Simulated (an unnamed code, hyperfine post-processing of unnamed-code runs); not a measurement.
# Reading the 19F spectrum of VF4

Calculated values: DFT, PBEsol+U, plane-wave PAW, default files (PAW set soft_2), collinear spin, scalar-relativistic (unnamed code), contact and point-dipole shifts scaled to 330 K with Θ = 0 K (a pure Curie law); spin-only moments, above the ordering temperature.

```cif
data_structure
_symmetry_space_group_name_H-M 'P 1'
_symmetry_Int_Tables_number 1
_cell_length_a 4.5656
_cell_length_b 9.0976
_cell_length_c 3.0351
_cell_angle_alpha 90.000
_cell_angle_beta 90.000
_cell_angle_gamma 90.000
_cell_volume 126.07
loop_
_atom_site_label
_atom_site_type_symbol
_atom_site_fract_x
_atom_site_fract_y
_atom_site_fract_z
_atom_site_occupancy
V1 V 0.50000 0.50000 0.00000 1
V2 V 0.00000 0.00000 0.00000 1
F3 F 0.21731 0.62735 0.00000 1
F4 F 0.71731 0.87265 0.00000 1
F5 F 0.32258 0.40101 0.50000 1
F6 F 0.17742 0.90101 0.50000 1
F7 F 0.82258 0.09899 0.50000 1
F8 F 0.67742 0.59899 0.50000 1
F9 F 0.28269 0.12735 0.00000 1
F10 F 0.78269 0.37265 0.00000 1
```

19F MAS at 11.7 T (468.9 MHz), 62.5 kHz, 330 K; contact and dipolar shift alone, no orbital or quadrupolar part; lines under 1.5 % of the strongest are left out. NMR lines, with heights relative to the strongest:

| position (ppm) | intensity |
| --- | --- |
| -667.9 | 4.6 |
| -583.5 | 1.7 |
| -534.6 | 27 |
| -450.2 | 7.0 |
| -401.3 | 88 |
| -316.9 | 23 |
| -268.0 | 74 |
| -183.7 | 46 |
| -134.7 | 41 |
| -50.4 | 52 |
| -1.5 | 10 |
| 82.9 | 61 |
| 131.8 | 43 |
| 216.2 | 100 |
| 265.1 | 29 |
| 349.5 | 45 |
| 398.4 | 24 |
| 482.8 | 15 |
| 531.7 | 10 |
| 616.1 | 3.4 |
| 665.0 | 3.4 |

Q: Find the isotropic shifts among the lines and assign them to the F sites.

Sidebands are spaced by 133 ppm (the spinning rate over the resonance of 468.9 MHz). An isotropic line need not be the tallest: it is the area-weighted centre of its own family of sidebands, and the one that stays put when the rate is changed. Isotropic shifts: -135 ppm for atom 3 and the 3 atoms equivalent to it (bonded to 1 V at 1.73 Å), reduced anisotropy 710 ppm; 83 ppm for atom 5 and the 3 atoms equivalent to it (bonded to 2 V at 1.94 Å), reduced anisotropy -492 ppm. The families' total areas stand as 1:1; where areas are equal the match rests on the calculation.

Measured cost: 7.9 s on 4 threads of Arm Neoverse V2, shared host (unnamed code, SCF and fields at the nuclei, PBEsol+U, spin-polarised, VF4, 10 atoms, k-mesh 5×3×7, cutoff 420 eV).

[Logs are printed without paths, hosts, clocks, repeated set-up lines and the standing remarks that a program may print on its own settings, such as how far it seeks lower states.]

[Hosts, paths, dates, database ids (printed as entryN), source tags and the programs' standing remarks are cut or masked in the printed files.]
